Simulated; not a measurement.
# The valence band of DyRuAsO as photoemission sees it, part 3 of 5

What would valence photoemission of DyRuAsO look like, and what sets its shape?

DFT, PBE, plane-wave PAW, default files, scalar-relativistic (the session's first sound run).

So far, absolute magnetization (μB): step 2 (self-consistent run, DOS and bands) 9.83.

In doubt: a part-filled 4f shell, where there is one, can sit in one of many states, so energies may not be the lowest and differences between runs may mislead; derivatives with an open 4f shell can jump between states, which bears on forces and vibrations.

### 3. With spin–orbit coupling

This step: DFT, PBE, plane-wave PAW, default files, with spin-orbit coupling.

Spin–orbit coupling splits and shifts levels of heavy atoms, so the bands are solved again with spinors.

The input, input.yaml:

```yaml
crystal:
  lattice:
    - [4.01728, 0.0, 0.0]
    - [0.0, 4.01728, 0.0]
    - [0.0, 0.0, 8.03272]
  atoms:
    - { symbol: Dy, position: [0.0, 0.5, 0.86843], spin: 5.0, spin_axis: [0, 0, 1] }
    - { symbol: Dy, position: [0.5, 0.0, 0.13157], spin: 5.0, spin_axis: [0, 0, 1] }
    - { symbol: Ru, position: [0.5, 0.5, 0.5], spin: 1.0, spin_axis: [0, 0, 1] }
    - { symbol: Ru, position: [0.0, 0.0, 0.5], spin: 1.0, spin_axis: [0, 0, 1] }
    - { symbol: As, position: [0.0, 0.5, 0.33253] }
    - { symbol: As, position: [0.5, 0.0, 0.66747] }
    - { symbol: O, position: [0.5, 0.5, 0.0] }
    - { symbol: O, position: [0.0, 0.0, 0.0] }
magnetization:
  noncollinear: true
  spin_orbit: true
kpoints:
  mp_grid: { grid: [6, 6, 4] }
  band_path:
    path:
      - [[0.0, 0.0, 0.0], [0.0, 0.5, 0.0], [0.5, 0.5, 0.0], [0.0, 0.0, 0.0], [0.0, 0.0, 0.5], [0.0, 0.5, 0.5], [0.5, 0.5, 0.5], [0.0, 0.0, 0.5]]
      - [[0.0, 0.5, 0.0], [0.0, 0.5, 0.5]]
      - [[0.5, 0.5, 0.0], [0.5, 0.5, 0.5]]
    npoints: 10
scf:
  occupations: { method: fermi_dirac, width: 0.02 }
  n_extra_bands: 40
hamiltonian:
  xc: pbe
  pseudopotentials: { kind: paw_fr }
output:
  forces: true
  stress: true
  dos:
    projected: true
    de: 0.05
    e_range: [-30, 12]
    nscf_kmesh: { grid: [10, 10, 6] }
    method: { smearing: { sigma: 0.08, scheme: gaussian } }
  fatbands: true
```

The run is started by

```console
> dft run input.yaml --threads 4 --pin off --max-ram 8192MiB --backend cpu --events-out ev --progress --plain --runs-dir out
```

Numbers of over 12 decimals in the logs are rounded to 6 here.

Log:

```text
Warning: output.stress: scf.convergence.dr2_threshold = 1e-7 eV (the SCF's general default) is looser than the 8e-10 eV advised for a printed stress (1e-10 eV for each atom of the cell: 8). What an SCF threshold leaves in a stress goes as its square root, and in the free energy as the threshold itself, and one threshold admits the most on a small cell: [figures from the program's tests cut] Set scf.convergence.dr2_threshold to 8e-10 eV or tighter. The threshold is an SCF's pass mark: one that does not reach it within its budget of iterations ends unconverged, or closes short of it on a stop that the run arms, and scf.convergence.dr2_threshold's page says what that costs each kind of run
[...]
Crystal: 8 atoms, lattice volume = 129.636 Å³
Basis set: ecut = 420 eV, 2547 PW (Γ), exchange–correlation on 54×54×108 points (8 copies of the dense FFT grid, shifted against one another)
Bands: 154, of which v1, the nominal top of the filled ones, is band 114 counted from 1 (113 counted from 0)
Symmetry: 8 space group operations + 8 with time reversal
[...]
k-points: 30 of 144 (time reversal used)
Projection manifold: j_resolved (fully-relativistic pseudo-atomic orbitals)
[...]
Starting moments: Σ|m| = 12 μB on 4 of 8 sites
[...]
SCF iter   1: F=—  HF=-43881.089390 eV  |F-HF|=—  |Δ(HF+E_count)|=         —  Δρ=1.93e-1  dr2=4.34e1  dr2_m=1.11e1  ethr=3.10e-3  |M|=9.43e0 ∫|m|=9.82e0 μB  |m|>n=0.0e0 m-floor=0.0e0 τ_xc=1.0e-14 mc-row=0.0e0  β_m=0.30  ⟨swp⟩=5.6  Hψ=20157  notcnv=0  defer=239
[...]
spin=Noncollinear: Kerker preconditioning applied to the charge; magnetization (m_x, m_y, m_z) channels mix plain (no charge-response kernel on spin).
SCF iter   2: F=—  HF=-43853.303289 eV  |F-HF|=—  |Δ(HF+E_count)|=    2.78e1  Δρ=1.51e-1  dr2=8.16e0  dr2_m=6.77e0  ethr=3.10e-3  |M|=9.69e0 ∫|m|=9.88e0 μB  |m|>n=0.0e0 m-floor=0.0e0 τ_xc=3.9e-3 mc-row=0.0e0  β_m=0.54  ⟨swp⟩=4.3  Hψ=9372  notcnv=0  defer=909
[...]
SCF iter  24: F=-43851.988857 eV  HF=-43851.988857 eV  |F-HF|=5.40e-8  |Δ(HF+E_count)|=   1.36e-8  Δρ=4.45e-6  dr2=5.20e-8  dr2_m=3.73e-9  ethr=8.77e-11  |M|=9.54e0 ∫|m|=9.59e0 μB  |m|>n=0.0e0 m-floor=0.0e0 τ_xc=9.6e-3 mc-row=0.0e0  ⟨swp⟩=11.0  Hψ=25497  notcnv=0
SCF 1 converged in 24 iterations: F = -43851.988857 eV  dr2 = 5.20e-8
[...]
NSCF: frozen V_eff on 93 k-points
[...]
SCF converged after 24 iterations
Magnetization: |M| = 9.5383 μB,  M = (-0.0000, +0.0000, +9.5383) μB
Absolute magnetization: 9.6129 μB (∫|m|, with the PAW one-centre terms)
  site 0: m = (-0.0000, -0.0000, +4.6203) μB, |m| = 4.6203 μB  (R = 0.94 Å)
  site 1: m = (+0.0000, +0.0000, +4.6203) μB, |m| = 4.6203 μB  (R = 0.94 Å)
  site 2: m = (-0.0000, -0.0000, +0.0279) μB, |m| = 0.0279 μB  (R = 1.00 Å)
  site 3: m = (+0.0000, +0.0000, +0.0279) μB, |m| = 0.0279 μB  (R = 1.00 Å)
  site 4: m = (+0.0000, -0.0000, +0.0021) μB, |m| = 0.0021 μB  (R = 1.00 Å)
  site 5: m = (-0.0000, +0.0000, +0.0021) μB, |m| = 0.0021 μB  (R = 1.00 Å)
  site 6: m = (-0.0000, +0.0000, +0.0362) μB, |m| = 0.0362 μB  (R = 0.94 Å)
  site 7: m = (+0.0000, +0.0000, +0.0362) μB, |m| = 0.0362 μB  (R = 0.94 Å)
Free energy (F): -43851.988857 eV
[...]
Internal energy: -43851.979055 eV  (E = F + TS)
E sigma→0 (E₀):  -43851.983956 eV
Entropy (-TS):   -0.009802 eV (-1.225 meV/atom)
Fermi energy:    15.312839 eV
[...]
--- Forces (eV/Å), atoms counted from 1 ---
  atom   1  Dy     0.00000000    -0.00000000     0.07254310
  atom   2  Dy    -0.00000000    -0.00000000    -0.07254310
  atom   3  Ru    -0.00000000    -0.00000000     0.00000000
  atom   4  Ru     0.00000000     0.00000000    -0.00000000
  atom   5  As    -0.00000000     0.00000000    -0.17618422
  atom   6  As     0.00000000     0.00000000     0.17618422
  atom   7  O     -0.00000000     0.00000000     0.00000000
  atom   8  O      0.00000000     0.00000000    -0.00000000
  max |Σ_I F_I| component: 2.17e-18 eV/Å
--- Stress (GPa, compression-positive) ---
        3.919648      -0.000000       0.000000
       -0.000000       3.919648       0.000000
        0.000000       0.000000       3.234714
  P = ⅓ Tr σ = 3.6913 GPa (36.913 kbar)
--- Band table (eV; the first three rows and the last of 30) ---
  k-point 0: bands = [... 110 lower, 15.4306, 15.5473, 15.5758, 15.5904, 15.5958, 15.6172, 15.7560, 15.9181, ... 36 higher]
  k-point 1: bands = [... 110 lower, 15.4407, 15.5544, 15.5717, 15.6116, 15.6214, 15.6538, 15.7739, 15.9074, ... 36 higher]
  k-point 2: bands = [... 110 lower, 15.5361, 15.5418, 15.5604, 15.6025, 15.6476, 15.7426, 15.7937, 15.8948, ... 36 higher]
  k-point 29: bands = [... 110 lower, 14.8943, 14.8943, 14.9504, 14.9504, 14.9517, 14.9517, 15.0276, 15.0276, ... 36 higher]
```

The job ended after 23 min (4 threads of Arm Neoverse N1, shared host; peak memory 2.8 GiB; 90 min of CPU time).

This step gave:

```yaml
free_energy: -43851.9889 eV
energy_at_zero_smearing: -43851.9840 eV
smearing_term_ts: 0.009802 eV
fermi_energy: 15.31 eV
magnetization: 9.538 μB
absolute_magnetization: 9.613 μB
symmetry_operations: 8
pressure: 3.691 GPa
share_of_occupied_states_in_no_projected_shell: 0.005 of the occupied states in the window
dos_at_the_fermi_level: 5.988 states/eV/cell
```

Electronic bands along the path, in eV, zero at the Fermi level; # counts the bands kept:

```csv
point,#55,#56,#57,#58,#59,#60,#61,#62
Γ,0.14,0.25,0.28,0.30,0.30,0.32,0.46,0.62
halfway,-0.35,-0.27,-0.20,-0.18,0.05,0.14,0.29,0.31
X,-0.36,-0.36,-0.31,-0.31,0.17,0.17,0.29,0.29
halfway,-0.39,-0.39,-0.30,-0.30,0.15,0.15,0.32,0.32
M,-0.39,-0.39,-0.34,-0.34,-0.34,-0.34,-0.28,-0.28
halfway,-0.40,-0.33,-0.27,-0.24,0.05,0.14,0.31,0.32
Γ,0.14,0.25,0.28,0.30,0.30,0.32,0.46,0.62
halfway,0.15,0.26,0.28,0.32,0.33,0.36,0.48,0.61
Z,0.24,0.25,0.27,0.31,0.35,0.45,0.50,0.60
halfway,-0.33,-0.33,-0.19,-0.14,0.03,0.14,0.27,0.31
R,-0.39,-0.39,-0.30,-0.30,0.12,0.12,0.30,0.30
halfway,-0.39,-0.39,-0.30,-0.30,0.14,0.14,0.31,0.31
A,-0.40,-0.40,-0.34,-0.34,-0.34,-0.34,-0.27,-0.27
halfway,-0.33,-0.32,-0.29,-0.25,0.03,0.20,0.29,0.30
Z,0.24,0.25,0.27,0.31,0.35,0.45,0.50,0.60
jump to X,-0.36,-0.36,-0.31,-0.31,0.17,0.17,0.29,0.29
halfway,-0.38,-0.38,-0.30,-0.30,0.14,0.14,0.30,0.30
R,-0.39,-0.39,-0.30,-0.30,0.12,0.12,0.30,0.30
jump to M,-0.39,-0.39,-0.34,-0.34,-0.34,-0.34,-0.28,-0.28
halfway,-0.40,-0.40,-0.34,-0.34,-0.34,-0.34,-0.27,-0.27
A,-0.40,-0.40,-0.34,-0.34,-0.34,-0.34,-0.27,-0.27
```

Of the projections kept (Dy s, Dy d, Dy f, Ru s, Ru d, As s, As p, O s, O p, not projected), the largest for each band there; the rest of the weight can lie on other orbitals:

```csv
point,#55,#56,#57,#58,#59,#60,#61,#62
Γ,Dy f 0.89,Ru d 0.88,Ru d 0.88,Ru d 0.52,Ru d 0.64,Dy f 0.97,Ru d 0.75,Ru d 0.45
X,Dy f 0.91,Dy f 0.91,Dy f 0.97,Dy f 0.97,Dy f 0.90,Dy f 0.90,Dy f 0.97,Dy f 0.97
M,Dy f 0.93,Dy f 0.93,Ru d 0.90,Ru d 0.90,Ru d 0.97,Ru d 0.97,Dy f 0.89,Dy f 0.89
Γ,Dy f 0.89,Ru d 0.88,Ru d 0.88,Ru d 0.52,Ru d 0.64,Dy f 0.97,Ru d 0.75,Ru d 0.45
Z,Ru d 0.71,Dy f 0.99,Ru d 0.91,Dy f 0.66,Ru d 0.61,Ru d 0.56,Ru d 0.69,Ru d 0.53
R,Dy f 0.95,Dy f 0.95,Dy f 0.96,Dy f 0.96,Dy f 0.94,Dy f 0.94,Dy f 0.97,Dy f 0.97
```

The DOS has structure finer than the step of the table below, so its rows give means over 2 eV, whole bins alone (the curve runs from -27.7 to 6.42 eV). Peaks (eV: height): total -3.6: 22.4, -2.8: 19.4, -0.4: 18.7, 0.9: 19.3; Dy 4f -3.6: 13.4, -0.4: 14.3, 0.3: 11.8, 0.9: 17.0; Ru 4d -3.5: 3.73, -2.6: 4.05, -1.3: 4.56, -1.0: 6.47; O 2p -4.6: 5.31, -2.9: 3.21; As 4p -5.2: 2.33, -4.8: 2.06, -3.5: 2.26, -2.7: 1.80.

* holds the states left over by the projection beside any projected weight of its own. The DOS by E, zero at the Fermi level; means over each step; 7 of 14 lines; values in states/eV/cell:

```csv
E (eV),total,Dy 4f,Ru 4d,O 2p,As 4p,Dy 5d,As 4s
-26,2.00,4.3e-4,6.7e-4,0.0180,0.00461,0.0176,3.6e-4
-24,0.00331,0,0,1.7e-5,5.1e-6,9.1e-6,0
-22,1.95,0.00201,9.4e-4,0.0252,0.00785,0.0582,0.00117
-20,2.05,8.4e-4,0.00112,0.0391,0.00634,0.0241,0.00101
-18,1.33,0.0125,8.7e-5,0.00264,9.0e-4,0.144,1.4e-4
-16,0.670,0.00432,7.0e-5,0.00143,4.4e-4,0.0594,3.0e-5
-14,0,0,0,0,0,0,0
-12,1.86,0.00238,0.179,0.00273,0.0151,0.141,1.26
-10,0.140,2.7e-4,0.0183,1.4e-4,8.3e-4,0.0129,0.103
-8,0,0,0,0,0,0,0
-6,2.17,0.0720,0.438,0.513,0.612,0.246,0.0204
-4,13.2,5.06,2.18,3.02,1.67,0.825,0.0417
-2,7.06,2.04,2.68,1.14,0.719,0.235,0.0608
0,9.45,6.01,2.43,0.178,0.418,0.205,0.0518
2,4.07,0.752,1.37,0.134,0.934,0.547,0.0376
4,3.80,0.00563,0.274,0.136,0.297,2.32,0.265
```

Maxima picked by a test of local sharpness, so broad peaks and shoulders can be missing; peaks within 0.45 eV of a curve's cut are left out. Valence peaks, by row:

```csv
photon energy (eV),binding energy (eV),height (% of the maximum within 13 eV),main shell,its share (%)
21.2,4.6,94.19,O 2p,48.65
21.2,3.45,100,Ru 4d,42.91
21.2,0.85,82,Ru 4d,88.72
100,17.2,8.689,O 2s,95.15
100,3.65,100,Dy 4f,85.63
100,2.8,82.55,Dy 4f,81.41
100,0.35,84.62,Dy 4f,97.24
600,20.4,4.418,Dy 5p,91.35
600,11.2,4.022,As 4s,63.92
600,3.65,100,Dy 4f,90.99
600,2.8,80.06,Dy 4f,89.2
600,0.35,96.33,Dy 4f,90.77
1487,25.55,12.54,Dy 5p,98.5
1487,21.25,15.42,Dy 5p,92.36
1487,20.4,17.8,Dy 5p,96.5
1487,17.2,6.279,O 2s,81.02
1487,11.2,10.56,As 4s,75.57
1487,3.6,100,Dy 4f,84.44
1487,2.8,80.61,Dy 4f,82.62
1487,0.35,95.8,Dy 4f,85.12
9252,25.55,153.1,Dy 5p,99.62
9252,21.25,179.4,Dy 5p,98.01
9252,20.4,213.9,Dy 5p,99.12
9252,17.2,22.52,O 2s,61.89
9252,11.2,100,As 4s,92.82
9252,3.6,56.29,Dy 4f,51.57
9252,2.8,45.99,Dy 4f,49.78
9252,0.35,48.27,Dy 4f,58.08
```

Spectra as before, but with a recipe of its own (widths, and in some runs the light), which changes peak heights and what is resolved: Gaussian 0.3 eV, Lorentzian 0.05 eV plus 0.03 times the binding energy, unpolarised light, analyser at 90°, Fermi edge at 300 K; some photon energies differ too.

The two runs compared:

```csv
quantity,this run,base run,difference
DOS at the Fermi level (states/eV/cell),5.9884,6.0632,-0.0748
```

(Continued in part 4 of 5.)

[Logs are printed without paths, hosts, clocks, repeated set-up lines and the standing remarks that a program may print on its own settings, such as how far it seeks lower states.]

[Hosts, paths, dates, database ids (printed as entryN), source tags and the programs' standing remarks are cut or masked in the printed files.]

[Maps of the electrostatic potential energy from the program leave out the sawtooth potential of an applied field or a dipole correction, so their vacuum need not be flat; work functions include it.]

[Peak lists hold at most the 14 tallest peaks of each spectrum; further lines can be left out.]
